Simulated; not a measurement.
# A convergence test on RbCl (Fm-3m): k mesh of the density

How far can the k mesh of the density be lowered for the gap of RbCl (Fm-3m)?

Calculated with an electronic-structure code; DFT, PBE, plane waves, PAW; PAW set soft_1.

### 1. Starting point

The structure is cubic, space group Fm-3m (No. 225). The conventional cell has a = 6.579 Å, b = 6.579 Å, c = 6.579 Å, α = 90.00°, β = 90.00°, γ = 90.00°. Rb has 6 Cl at 3.29 Å nearest. Nearest to Cl lie 6 Rb at 3.29 Å. Farther neighbours and most contacts between anions are not listed.

The cell and positions come from the Crystallography Open Database and are kept as given unless a step says otherwise.

### 2. k mesh of the density: 2×2×2

File input.yaml:

```yaml
crystal:
  lattice:
    - [0.0, 3.2895, 3.2895]
    - [3.2895, 0.0, 3.2895]
    - [3.2895, 3.2895, 0.0]
  atoms:
    - { symbol: Rb, position: [0.0, 0.0, 0.0] }
    - { symbol: Cl, position: [0.5, 0.5, 0.5] }
kpoints:
  mp_grid: { grid: [2, 2, 2] }
  band_path:
    path:
      - [0.0, 0.0, 0.0]
      - [0.5, 0.0, 0.5]
      - [0.625, 0.25, 0.625]
      - [0.375, 0.375, 0.75]
      - [0.5, 0.5, 0.5]
      - [0.5, 0.25, 0.75]
    npoints: 1
hamiltonian:
  xc: pbe
  pseudopotentials: { kind: paw, paw: { folder: soft_1 } }
scf:
  occupations: { method: fixed }
  n_extra_bands: 4
output:
  eigenvalues: true
```

On the command line:

```sh
> dft run input.yaml --threads 24 --pin off --max-ram 82944MiB --backend cuda --events-out ev --progress --plain --runs-dir out --devices 1 --max-vram 78GiB
```

Numbers of over 12 decimals in the logs are rounded to 6 here.

Output:

```text
scf.n_extra_bands = 4 over 8 filled bands (N_el = 16.0): the run solves 12 bands
GPUs: using 1 of 1 available (devices: 1).
Engine: dft, aarch64-unknown-linux-gnu
Pseudopotentials: kind: paw
Pseudopotential: Rb, paw, valence charge 9, recommended cutoff 420 eV (normal), soft_1/Rb.paw
Pseudopotential: Cl, paw, valence charge 7, recommended cutoff 420 eV (normal), soft_1/Cl.paw
Functional definition: PBE
  parameter kappa = 0.804
  parameter beta = 0.066725
  exchange = pbe_x(kappa = kappa, mu = beta*pi^2/3)
  correlation = pbe_c(beta = beta)
device memory: the entry about to start is reckoned to put 1.4 GiB on a device that reports 172.6 GiB free (of which the cap on the GPU budget leaves the run 78.0 GiB)
GPU FFT provider: cuFFT
GPU libraries: cuBLAS 13.8.1, cuFFT 12.4.0, cuSOLVER 12.3.2
GPU matrix products: emulated (plane waves: as basis.precision tells), large ones in fixed point in workspaces of 1.00 GiB
Crystal: 2 atoms, lattice volume = 71.190 Å³
Basis set: ecut = 420 eV, 1411 PW (Γ)
Bands: 12, of which v1, the nominal top of the filled ones, is band 8 counted from 1 (7 counted from 0)
Symmetry: 48 space group operations
Space group: Fm-3m (ITA 225), of the structure as read, at distance tolerance 4.1e-5 Å
k-points: 3 of 8
Non-local potential: Rb, projectors of the file, l = 0: 3, l = 1: 2, l = 2: 2
Non-local potential: Cl, projectors of the file, l = 0: 2, l = 1: 2, l = 2: 1
PAW form: soft (Blöchl's): semilocal exchange-correlation on the pseudo side does not see the compensation charge
PAW one-centre angular grid: Rb, 110 points (default); XC on 64 Gauss nodes
PAW one-centre angular grid: Cl, 110 points (default); XC on 64 Gauss nodes
Initial density: superposition of atomic densities (chi_scale 0.1, normalization cell, long waves kept (reshape's long-wave potential 0.00 eV rms))
Initial wavefunctions: pseudopotential atomic-orbital guess
GPU buffer pool allocated for 32768 grid points (all kernels)
GPU transforms: local potential and band sums: pruned to the plane-wave sphere, on 30×32×32
Functional: x = pbe(κ = 0.804, μ = 0.219515), c = pbe(β = 0.066725)
SCF iter   1: F=—  HF=-4351.354180 eV  |F-HF|=—  |Δ(HF+E_count)|=         —  Δρ=3.60e-2  dr2=1.63e0  ethr=3.10e-3  ⟨swp⟩=5.3  Hψ=200  notcnv=0  defer=3
preconditioner: auto → none  [insulator: Δε(μ)=3.662 eV  Ē_g=13.637 eV  n_scr=14 (ndim 8)  ℏωp=16.5 eV  f_vac=0.000  ε∞_Penn≈2.5]
SCF iter   2: F=—  HF=-4350.732567 eV  |F-HF|=—  |Δ(HF+E_count)|=   6.22e-1  Δρ=9.40e-3  dr2=1.05e-1  ethr=3.10e-3  ⟨swp⟩=3.3  Hψ=106  notcnv=0  defer=2
SCF iter   3: F=—  HF=-4350.721325 eV  |F-HF|=—  |Δ(HF+E_count)|=   1.12e-2  Δρ=3.85e-3  dr2=1.25e-2  ethr=6.59e-4  ⟨swp⟩=2.0  Hψ=53  notcnv=0  defer=4
SCF iter   4: F=—  HF=-4350.729686 eV  |F-HF|=—  |Δ(HF+E_count)|=   8.36e-3  Δρ=1.19e-3  dr2=1.10e-3  ethr=7.79e-5  ⟨swp⟩=3.7  Hψ=68  notcnv=0  defer=4
SCF iter   5: F=—  HF=-4350.730776 eV  |F-HF|=—  |Δ(HF+E_count)|=   1.09e-3  Δρ=9.77e-5  dr2=1.06e-5  ethr=6.89e-6  ⟨swp⟩=3.7  Hψ=71  notcnv=0  defer=4
SCF iter   6: F=—  HF=-4350.730381 eV  |F-HF|=—  |Δ(HF+E_count)|=   3.95e-4  Δρ=3.17e-5  dr2=7.03e-7  ethr=6.61e-8  ⟨swp⟩=2.0  Hψ=68  notcnv=0  defer=3
SCF iter   7: F=-4350.730381 eV  HF=-4350.730381 eV  |F-HF|=4.18e-9  |Δ(HF+E_count)|=   2.10e-7  Δρ=4.20e-6  dr2=9.70e-9  ethr=6.25e-10  ⟨swp⟩=5.7  Hψ=194  notcnv=0
SCF 1 converged in 7 iterations: F = -4350.730381 eV  dr2 = 9.70e-9
[...]
device memory: the entry about to start is reckoned to put 1.6 GiB on a device that reports 172.3 GiB free (of which the cap on the GPU budget leaves the run 78.0 GiB)
NSCF: frozen V_eff on 6 k-points
SCF converged after 7 iterations
Free energy (F): -4350.730381 eV
Harris-Foulkes:  -4350.730381 eV  (|F-HF|=4.18e-9)
Internal energy: -4350.730381 eV  (E = F + TS)
E sigma→0 (E₀):  -4350.730381 eV
Fermi energy:    1.068602 eV
--- Per-component energies (eV) ---
  E_band       = -105.256060
  E_kinetic    = 335.328084
  E_local      = -806.906179  (includes V_loc(G=0)·N_el)
  E_nonlocal   = 218.726521
  E_hartree    = 219.206000
  E_xc         = -232.972057
  E_vxc        = -247.545586  (∫ρ·V_xc dr)
  E_paw        = -3281.573461  (= ΣΔE_a)
  E_vpaw       = -43.273192  (= ΣTr[D̂ρ^β])
  E_aug_tail   = 0.000091  (compensation charges beyond the density's cutoff)
  E_ewald      = -802.539380
  E_smearing   = -0.000000  (= −TS)
  E_closure    = 0.000000  (closes the sum)
  Σ components = -4350.730381   (vs F -4350.730381, Δ=0.00e0)
--- Band table (eV) ---
  k-point 0: bands = [... 4 lower, -6.9546, 1.0686, 1.0686, 1.0686, 6.0460, 9.0162, 9.0162, 9.0162]
  k-point 1: bands = [... 4 lower, -6.9252, 0.2020, 0.7292, 0.7292, 8.7902, 9.0276, 11.1851, 11.1851]
  k-point 2: bands = [... 4 lower, -7.0553, 0.7459, 0.9663, 0.9663, 7.2415, 9.1019, 10.7683, 11.0700]
```

It took 1.4 s on 1 × NVIDIA GB200 (shared by 2 runs) with 24 threads of Arm Neoverse V2, shared host; peak memory 0.95 GiB.

Reading the cycles: dr2 is the Hartree energy of the density residual (eV), the measure of convergence; HF is the Harris–Foulkes estimate of the energy, which meets the free energy F at convergence.

This step gave:

| Property | Result |
| --- | --- |
| gap | 4.977 eV |
| valence top at | Γ |
| conduction bottom at | Γ |
| least direct gap | 4.977 eV |

The gap is direct, at Γ.

### 3. k mesh of the density: 4×4×4

Changes to input.yaml since step 2:

```diff
@@ -9,3 +9,3 @@
 kpoints:
-  mp_grid: { grid: [2, 2, 2] }
+  mp_grid: { grid: [4, 4, 4] }
   band_path:
```

Output:

```text
[...]
GPUs: using 1 of 1 available (devices: 1).
[...]
GPU FFT provider: cuFFT
GPU libraries: cuBLAS 13.8.1, cuFFT 12.4.0, cuSOLVER 12.3.2
[...]
Crystal: 2 atoms, lattice volume = 71.190 Å³
Basis set: ecut = 420 eV, 1411 PW (Γ)
Bands: 12, of which v1, the nominal top of the filled ones, is band 8 counted from 1 (7 counted from 0)
[... 1 set-up line as in the run before ...]
[...]
E sigma→0 (E₀):  -4350.772880 eV
Fermi energy:    1.023643 eV
[...]
--- Band table (eV; the first three rows and the last of 8) ---
  k-point 0: bands = [... 4 lower, -6.9427, 1.0236, 1.0236, 1.0236, 6.0280, 9.0091, 9.0091, 9.0091]
  k-point 1: bands = [... 4 lower, -6.9292, 0.5451, 0.8488, 0.8488, 7.2911, 8.7873, 9.7651, 9.7651]
  k-point 2: bands = [... 4 lower, -6.9163, 0.1630, 0.6863, 0.6863, 8.7706, 9.0057, 11.1820, 11.1820]
  k-point 7: bands = [... 4 lower, -6.9307, 0.5831, 0.7869, 0.7869, 8.6919, 8.6919, 10.3594, 10.3913]
[key lines of the parts left out:]
SCF converged after 7 iterations
Free energy (F): -4350.772880 eV
```

Run time: 1.7 s. Hardware: 1 × NVIDIA GB200 (shared by 2 runs) with 24 threads; peak memory 0.93 GiB; 1.8 s of CPU time.

This step gave:

```
gap                  : 5.004 eV
valence top at       : Γ
conduction bottom at : Γ
least direct gap     : 5.004 eV
```

The gap is 5.004 eV, +0.027 eV from the run before at this level.

### 4. k mesh of the density: 6×6×6 (the default)

input.yaml, the sections that differ from step 3:

```yaml
kpoints:
  mp_grid: { grid: [6, 6, 6] }
  band_path:
    path:
      - [[0.0, 0.0, 0.0], [0.5, 0.0, 0.5], [0.625, 0.25, 0.625]]
      - [[0.375, 0.375, 0.75], [0.0, 0.0, 0.0], [0.5, 0.5, 0.5], [0.5, 0.25, 0.75], [0.5, 0.0, 0.5]]
    npoints: 10
scf:
  occupations: { method: fermi_dirac, width: 0.02 }
  n_extra_bands: 4
# crystal, hamiltonian, output: as in step 3
```

Output:

```text
[...]
GPUs: using 1 of 1 available (devices: 1).
[...]
GPU FFT provider: cuFFT
GPU libraries: cuBLAS 13.8.1, cuFFT 12.4.0, cuSOLVER 12.3.2
[...]
Crystal: 2 atoms, lattice volume = 71.190 Å³
Basis set: ecut = 420 eV, 1411 PW (Γ)
Bands: 12, of which v1, the nominal top of the filled ones, is band 8 counted from 1 (7 counted from 0)
[... 1 set-up line as in the run before ...]
[...]
E sigma→0 (E₀):  -4350.772993 eV
Fermi energy:    3.542251 eV
[...]
--- Band table (eV; the first three rows and the last of 16) ---
  k-point 0: bands = [... 4 lower, -6.9427, 1.0234, 1.0234, 1.0234, 6.0279, 9.0090, 9.0090, 9.0090]
  k-point 1: bands = [... 4 lower, -6.9359, 0.7678, 0.9343, 0.9343, 6.6488, 8.8390, 9.3524, 9.3524]
  k-point 2: bands = [... 4 lower, -6.9227, 0.3451, 0.7659, 0.7659, 7.9854, 8.8358, 10.3027, 10.3027]
  k-point 15: bands = [... 4 lower, -6.9593, 0.6652, 0.7403, 0.8465, 7.9253, 9.5805, 9.8324, 10.8615]
[key lines of the parts left out:]
SCF converged after 7 iterations
Free energy (F): -4350.772993 eV
```

Elapsed: 1.6 s, on 1 × NVIDIA GB200 (shared by 2 runs) with 24 threads; peak memory 0.98 GiB.

Numbers from this step:

```yaml
gap: 5.004 eV
valence_top_at: Γ
conduction_bottom_at: Γ
least_direct_gap: 5.004 eV
```

The gap is 5.004 eV, as in the run before at this level.

### 5. k mesh of the density: 10×10×10

input.yaml, the sections that differ from step 4:

```yaml
kpoints:
  mp_grid: { grid: [10, 10, 10] }
  band_path:
    path:
      - [0.0, 0.0, 0.0]
      - [0.5, 0.0, 0.5]
      - [0.625, 0.25, 0.625]
      - [0.375, 0.375, 0.75]
      - [0.5, 0.5, 0.5]
      - [0.5, 0.25, 0.75]
    npoints: 1
scf:
  occupations: { method: fixed }
  n_extra_bands: 4
# crystal, hamiltonian, output: as in step 4
```

Output:

```text
[...]
GPUs: using 1 of 1 available (devices: 1).
[...]
GPU FFT provider: cuFFT
GPU libraries: cuBLAS 13.8.1, cuFFT 12.4.0, cuSOLVER 12.3.2
[...]
Crystal: 2 atoms, lattice volume = 71.190 Å³
Basis set: ecut = 420 eV, 1411 PW (Γ)
Bands: 12, of which v1, the nominal top of the filled ones, is band 8 counted from 1 (7 counted from 0)
[... 1 set-up line as in the run before ...]
[...]
E sigma→0 (E₀):  -4350.772994 eV
Fermi energy:    1.023470 eV
[...]
--- Band table (eV; the first three rows and the last of 47) ---
  k-point 0: bands = [... 4 lower, -6.9426, 1.0235, 1.0235, 1.0235, 6.0279, 9.0091, 9.0091, 9.0091]
  k-point 1: bands = [... 4 lower, -6.9400, 0.9211, 0.9890, 0.9890, 6.2644, 8.9270, 9.1340, 9.1340]
  k-point 2: bands = [... 4 lower, -6.9332, 0.6795, 0.9012, 0.9012, 6.8900, 8.8071, 9.5000, 9.5000]
  k-point 46: bands = [... 4 lower, -6.9415, 0.6142, 0.7566, 0.8219, 8.2078, 9.2213, 10.0544, 10.6756]
[key lines of the parts left out:]
SCF converged after 7 iterations
Free energy (F): -4350.772994 eV
```

The job ended after 1.8 s (1 × NVIDIA GB200 (shared by 2 runs) with 24 threads; peak memory 1 GiB).

Numbers from this step:

* gap: 5.004 eV
* valence top at: Γ
* conduction bottom at: Γ
* least direct gap: 5.004 eV

The gap is 5.004 eV, as in the run before at this level.

### 6. The series

Differences are against the last row; a negative gap means that bands overlap, and a run with a band path holds that path's time. Times are wall times on 1 × NVIDIA GB200 (shared by 2 runs) with 24 threads of Arm Neoverse V2, shared host, good to a factor of about two.

| k mesh of the density | gap (eV) | direct gap (eV) | gap error (eV) | energy error (meV/atom) | irreducible k | time |
| --- | --- | --- | --- | --- | --- | --- |
| 2×2×2 | 4.977 | 4.977 | −0.027 | +21.3 | 3 | 1.4 s |
| 4×4×4 | 5.004 | 5.004 | −0.0001 | +0.1 | 8 | 1.7 s |
| 6×6×6 | 5.004 | 5.004 | +0.000 | +0.0 | 16 | 1.6 s |
| 10×10×10 | 5.004 | 5.004 | +0.000 | +0.0 | 47 | 1.8 s |

### 7. Results

```yaml
2x2x2: 4.977 eV
4x4x4: 5.004 eV
6x6x6: 5.004 eV
10x10x10: 5.004 eV
```

The gap holds to 0.02 eV from 4×4×4 on. At 2×2×2 the gap is off by −0.027 eV and the energy by +21 meV/atom. The gap is read over the mesh and added points near the edges, so meshes differ mainly through the density and, for a hybrid, the exchange operator.

[Paths, hosts, dates, memory and timing lines, banners, echoed tables and standing remarks are left out of the program output.]

[Logs are printed without paths, hosts, clocks, repeated set-up lines and the standing remarks that a program may print on its own settings, such as how far it seeks lower states.]

[Runs of the session that timed out or met a known fault of the program may be left out.]

[Cells called generated may have been cut or substituted from an entry of the Crystallography Open Database or the Materials Project.]

[Hosts, paths, dates, database ids (printed as entryN), source tags and the programs' standing remarks are cut or masked in the printed files.]
